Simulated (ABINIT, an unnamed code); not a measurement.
# Excitons of RbCaH3 (Pm-3m): kernels and approximations, part 3 of 3

Aim: the absorption spectrum of RbCaH3 (Pm-3m) with electron-hole interaction, and what each part of the kernel does.

ABINIT 10.8.3.22 (patched build) and the unnamed code; LDA and many-body steps on it, plane waves. Known limits of the many-body steps: not at the basis limit; no spin-orbit coupling; coarse k mesh; bindings not settled in the k mesh.

So far. Step 9 (Dielectric constant by perturbation theory): The field response gives a mean ε∞ of 3.33, which the model screening below takes as its input. Step 11 (Empty states on the mesh, 4×4×4 mesh, 28 bands): On this mesh the gap is 3.071 eV.

## Step 13: Empty states on the mesh, 4×4×4 mesh, 28 bands

This step: DFT, LDA, plane waves, norm-conserving pseudopotentials.

Input file run.abi:

```
acell 3*1.0 Angstrom
rprim 
  4.547000000000 0.000000000000 0.000000000000
  0.000000000000 4.547000000000 0.000000000000
  0.000000000000 0.000000000000 4.547000000000
ntypat 3
znucl 37 20 1
natom 5
typat 1 2 3 3 3
xred 
  0.000000000000 0.000000000000 0.000000000000
  0.500000000000 0.500000000000 0.500000000000
  0.000000000000 0.500000000000 0.500000000000
  0.500000000000 0.000000000000 0.500000000000
  0.500000000000 0.500000000000 0.000000000000
pp_dirpath "pseudos"
pseudos "Rb.upf, Ca.upf, H.upf"
ecut 31
ngkpt 4 4 4
nshiftk 1
shiftk 0.11 0.21 0.31
kptopt 3
chksymbreak 0
iscf -2
irdden 1
istwfk *1
nband 28
nbdbuf 4
tolwfr 1e-09
nstep 60
prtvol 0
indata_prefix "in"
outdata_prefix "out"
tmpdata_prefix "tmp"
```

Command:

```sh
$ abinit run.abi > log
```

Numbers of over 12 decimals in the logs are rounded to 6 here.

The program printed:

```text
.Version 10.8.3.22 of ABINIT. v10.8.2 released Aug 2026.

 Symmetries : space group Pm -3 m (#221); Bravais cP (primitive cubic)
[... echo of the input left out ...]
== DATASET  1 ==================================================================
-   mpi_nproc: 1, omp_nthreads: -1 (-1 if OMP is not activated)

--- !DatasetInfo
iteration_state: {dtset: 1, }
dimensions: {natom: 5, nkpt: 64, mband: 28, nsppol: 1, nspinor: 1, nspden: 1, mpw: 5247, }
cutoff_energies: {ecut:  31.0, pawecutdg:  -1.0, }
[...]
-0.10669   -0.01939   -0.01927    0.20768    0.20791    0.21080    0.24151    0.25213
   0.25344    0.26029    0.26868    0.32132    0.35302    0.35332    0.35408    0.35901
   0.36392    0.42996    0.43787    0.44339
 prteigrs : prtvol=0 or 1, do not print more k-points.

== END DATASET(S) ==============================================================
================================================================================

 -outvars: echo values of variables after computation  --------
            nband          28
             nkpt          64
          spgroup         221
 [... the other variables as echoed above ...]

 Calculation completed.
```

Numbers from this step:

```yaml
gap: 3.071 eV
k_of_the_valence_top: -0.4725, -0.4475, 0.0775
k_of_the_conduction_bottom: -0.4725, -0.4475, 0.0775
least_direct_gap: 3.071 eV
k_points_computed: 64
lowest_point_of_the_top_converged_band_above_the_valence_top: 9.769 eV
```

On this mesh the gap is 3.071 eV.

## Step 14: Denser, shifted k mesh (4×4×4)

This step: Bethe-Salpeter equation on LDA with a scissors shift, plane waves, norm-conserving pseudopotentials.

run.abi: that of step 13 with these lines changed.

```diff
@@ -23,10 +23,23 @@
 chksymbreak 0
-iscf -2
+istwfk *1
+occopt 1
+irdwfk 1
+optdriver 99
+bs_calctype 1
+mbpt_sciss 2.417 eV
+bs_loband 9
+nband 19
+bs_exchange_term 1
+bs_coulomb_term 21
+bs_coupling 0
+bs_algorithm 2
+bs_freq_mesh 0 11 0.1 eV
+zcut 0.15 eV
+ecuteps 3
+ecutwfn 15.5
+inclvkb 2
+mdf_epsinf 3.33
 irdden 1
-istwfk *1
-nband 28
-nbdbuf 4
-tolwfr 1e-09
-nstep 60
-prtvol 0
+bs_haydock_niter 300
+bs_haydock_tol -0.02 0
 indata_prefix "in"
```

Command:

```sh
$ abinit run.abi > log
```

The program printed:

```text
.Version 10.8.3.22 of ABINIT. v10.8.2 released Aug 2026.

 Symmetries : space group Pm -3 m (#221); Bravais cP (primitive cubic)
[... echo of the input left out ...]
== DATASET  1 ==================================================================
-   mpi_nproc: 1, omp_nthreads: -1 (-1 if OMP is not activated)

--- !DatasetInfo
iteration_state: {dtset: 1, }
dimensions: {natom: 5, nkpt: 64, mband: 19, nsppol: 1, nspinor: 1, nspden: 1, mpw: 1863, }
cutoff_energies: {ecut:  15.5, pawecutdg:  -1.0, }
[...]
0.1000   2.8905   0.0023   2.2987   0.0007   2.6365   0.0013
   0.2000   2.8928   0.0046   2.2994   0.0013   2.6379   0.0027
[...]
0.8000   2.9401   0.0197   2.3126   0.0054   2.6650   0.0111
   0.9000   2.9541   0.0226   2.3164   0.0061   2.6729   0.0126

== END DATASET(S) ==============================================================
================================================================================

 -outvars: echo values of variables after computation  --------
           etotal      0.0000000000E+00
            nband          19
             nkpt          64
          spgroup         221
 [... the other variables as echoed above ...]

 Calculation completed.
```

This step gave:

| Property | Result |
| --- | --- |
| direct gap of the transition levels | 5.488 eV |
| transitions in the window | 1536 |
| Coulomb term of one mesh cell | 0.6745 eV |

## Step 15: Two recursion steps

run.abi: that of step 14 with these lines changed.

```diff
@@ -18,6 +18,6 @@
 ecut 31
-ngkpt 4 4 4
+ngkpt 2 2 2
 nshiftk 1
-shiftk 0.11 0.21 0.31
-kptopt 3
+shiftk 0 0 0
+kptopt 1
 chksymbreak 0
@@ -30,16 +30,14 @@
 bs_loband 9
-nband 19
+nband 14
 bs_exchange_term 1
-bs_coulomb_term 21
+bs_coulomb_term 11
 bs_coupling 0
 bs_algorithm 2
-bs_freq_mesh 0 11 0.1 eV
+bs_freq_mesh 0 8 0.05 eV
 zcut 0.15 eV
-ecuteps 3
+ecuteps 3.6
 ecutwfn 15.5
 inclvkb 2
-mdf_epsinf 3.33
-irdden 1
-bs_haydock_niter 300
-bs_haydock_tol -0.02 0
+irdscr 1
+bs_haydock_niter 2
 indata_prefix "in"
```

Command:

```sh
$ abinit run.abi > log
```

The program printed:

```text
.Version 10.8.3.22 of ABINIT. v10.8.2 released Aug 2026.

 Symmetries : space group Pm -3 m (#221); Bravais cP (primitive cubic)
[... echo of the input left out ...]
== DATASET  1 ==================================================================
-   mpi_nproc: 1, omp_nthreads: -1 (-1 if OMP is not activated)

--- !DatasetInfo
iteration_state: {dtset: 1, }
dimensions: {natom: 5, nkpt: 4, mband: 14, nsppol: 1, nspinor: 1, nspden: 1, mpw: 1856, }
cutoff_energies: {ecut:  15.5, pawecutdg:  -1.0, }
electrons: {nelect:   2.20000000E+01, charge:   0.00000000E+00, occopt:   1.00000000E+00, tsmear:   1.00000000E-02, }

 Exciton: Calculation of dielectric properties by solving the Bethe-Salpeter equation
 in frequency domain and reciprocal space on a transitions basis set.
 Based on a program developed by L. Reining, V. Olevano, F. Sottile,
 S. Albrecht, and G. Onida. Incorporated in ABINIT by M. Giantomassi.

.Using double precision arithmetic ; gwpc =  8

[... cell and pseudopotentials left out ...]
--------------------------------------------------------------------------------

 ==== K-mesh for the wavefunctions ====
 Number of points in the irreducible wedge :     4
[... list of points left out ...]
 Together with 48 symmetry operations and time-reversal symmetry
 yields     8 points in the full Brillouin Zone.

 ==== Q-mesh for the screening function ====
 Number of points in the irreducible wedge :     4
[... list of points left out ...]
 Together with 48 symmetry operations and time-reversal symmetry
 yields     8 points in the full Brillouin Zone.

 vcoul_init : cutoff-mode = AUXILIARY_FUNCTION
 q-points for optical limit:   1
     1)      0.000010    0.000020    0.000030
 setmesh: FFT mesh size selected  =    24x   24x   24
[...]
q = (  1.367552  0.000000  0.000000) [r.l.u.]
 q = (  0.000000  1.367552  0.000000) [r.l.u.]
 q = (  0.000000  0.000000  1.367552) [r.l.u.]
 q = (  1.367552  0.000000  0.000000) [r.l.u.]
 q = (  0.000000  1.367552  0.000000) [r.l.u.]
 q = (  0.000000  0.000000  1.367552) [r.l.u.]
 Number of electrons calculated from density =   21.9963; Expected =   22.0000
 average of density, n =  0.034672
 r_s =    1.9024
 omega_plasma =   17.9616 [eV]

. Writing resonant excitonic Hamiltonian on file out_BSR; file size=   0.00 [Gb].
 Writing KS-RPA macroscopic dielectric function without local fields to file: out_RPA_NLF_MDF
 Writing GW-RPA macroscopic dielectric function without local fields to file: out_GW_NLF_MDF
 WARNING: Haydock algorithm did not converge within   2.00E-02 after 2 iterations.
 WARNING: Haydock algorithm did not converge within   2.00E-02 after 2 iterations.
 WARNING: Haydock algorithm did not converge within   2.00E-02 after 2 iterations.
 WARNING: Haydock algorithm did not converge within   2.00E-02 after 2 iterations.
 WARNING: Haydock algorithm did not converge within   2.00E-02 after 2 iterations.
 WARNING: Haydock algorithm did not converge within   2.00E-02 after 2 iterations.
 Writing EXC Macroscopic dielectric function to file: out_EXC_MDF

 Macroscopic dielectric function:
 omega [eV] <KS_RPA_nlf>  <GW_RPA_nlf>  <BSE>
   0.0000   2.4446   0.0000   1.8346   0.0000   2.0789   0.0000
   0.0500   2.4450   0.0021   1.8346   0.0004   2.0790   0.0009
   0.1000   2.4460   0.0043   1.8348   0.0008   2.0795   0.0017
[...]
0.4000   2.4676   0.0177   1.8386   0.0031   2.0880   0.0069
   0.4500   2.4739   0.0201   1.8397   0.0035   2.0905   0.0079

== END DATASET(S) ==============================================================
================================================================================

 -outvars: echo values of variables after computation  --------
           etotal      0.0000000000E+00
            nband          14
             nkpt           4
          spgroup         221
 [... the other variables as echoed above ...]

 Calculation completed.
```

The run ended normally, though the input holds a fault or crude settings.

The fault put into this input: two recursion steps.

## Step 16: The runs together

```tsv
run	mesh	transitions	broadening (eV)	direct gap (eV)	lowest state (eV)	binding (eV)	mesh cell's term (eV)	tallest peak (eV)	height
excitons	2×2×2	192	0.15	5.349	4.261	1.088	1.184	4.30	14.4
triplet (no exchange term)	2×2×2	96	0.15	5.349	4.079	1.270	1.184	-	-
beyond Tamm-Dancoff	2×2×2	96	0.15	5.349	4.270	1.079	1.184	4.35	13.2
RPA with local fields (no direct term)	2×2×2	192	0.15	5.349	-	-	-	9.40	9.70
model screening	2×2×2	192	0.15	5.349	-	-	1.349	4.20	13.6
denser, shifted k mesh (4×4×4)	4×4×4	1536	0.15	5.488	-	-	0.674	7.20	7.03
denser, shifted k mesh (4×4×4)	4×4×4	1536	0.15	5.488	-	-	0.674	7.20	7.03
```

## Step 17: Results

```
excitons                               : lowest state 4.261 eV (not settled in the k mesh)
triplet (no exchange term)             : lowest state 4.079 eV (not settled in the k mesh)
beyond Tamm-Dancoff                    : lowest state 4.270 eV (not settled in the k mesh)
RPA with local fields (no direct term) : tallest peak 9.4 eV
model screening                        : tallest peak 4.2 eV
denser, shifted k mesh (4×4×4)         : tallest peak 7.2 eV
denser, shifted k mesh (4×4×4)         : tallest peak 7.2 eV
```

**Reading.** On the 2×2×2 mesh the lowest exciton lies at 4.261 eV, 1.088 eV below the direct gap; one cell of the mesh carries a screened Coulomb term of 1.18 eV, so this binding is not shown settled. That state is dark or weak; the first strong one lies at 4.333 eV. Bindings below are those of the lowest state. Triplet (no exchange term), against «excitons (2×2×2)»: the lowest state moves by −0.182 eV (keys changed: nband, bs_exchange_term and bs_freq_mesh). Triplets are dark. Beyond Tamm-Dancoff, against «excitons (2×2×2)»: the lowest state moves by +0.009 eV (keys changed: nband, bs_coupling and bs_freq_mesh). RPA with local fields (no direct term), against «excitons (2×2×2)»: the tallest peak goes from 4.30 eV to 9.40 eV (keys changed: bs_coulomb_term, bs_algorithm, bs_haydock_niter and bs_haydock_tol). Model screening, against «excitons (2×2×2)»: the tallest peak goes from 4.30 eV to 4.20 eV (keys changed: bs_coulomb_term, bs_algorithm, irdscr, mdf_epsinf, irdden, bs_haydock_niter and bs_haydock_tol). Denser, shifted k mesh (4×4×4), against «model screening (2×2×2)»: the tallest peak goes from 4.20 eV to 7.20 eV (keys changed: ngkpt, shiftk, kptopt and ecuteps). Denser, shifted k mesh (4×4×4), against «denser, shifted k mesh (4×4×4)»: the tallest peak stays. For «beyond Tamm-Dancoff» the program prints the energy to 0.01 eV alone, so further digits and smaller shifts mean nothing. A rigid shift treats all transitions alike. In the G0W0 table the openings from the upper filled bands to the empty bands at the same k run from +2.42 to +3.33 eV (median +3.22), where the shift is +2.42 eV, so peaks stand off by such differences. Lines within a few meV of each other can be one level split by numerical noise, or distinct levels. Screening is static and electronic alone, and only transitions inside the band window count. The 2×2×2 mesh is coarse for this cell, which bears on the long-range parts of exchange and screening. The many-body steps are scalar-relativistic: spin-orbit coupling is not in them.

[Paths, hosts, dates, memory and timing lines, banners, echoed tables and standing remarks are left out of the program output.]

[Logs are printed without paths, hosts, clocks, repeated set-up lines and the standing remarks that a program may print on its own settings, such as how far it seeks lower states.]

[Runs of the session that timed out or met a known fault of the program may be left out.]

[Hosts, paths, dates, database ids (printed as entryN), source tags and the programs' standing remarks are cut or masked in the printed files.]

[G0W0 gaps are taken among the corrected bands and points alone; a level outside them can change the order at an edge.]

[Where the unnamed code stands beside ABINIT at settings called matched, ABINIT's density can come from a denser mesh and the files from another edition; pairs whose starting gaps differed by over 0.03 eV were left out, so agreement reads better than it is.]
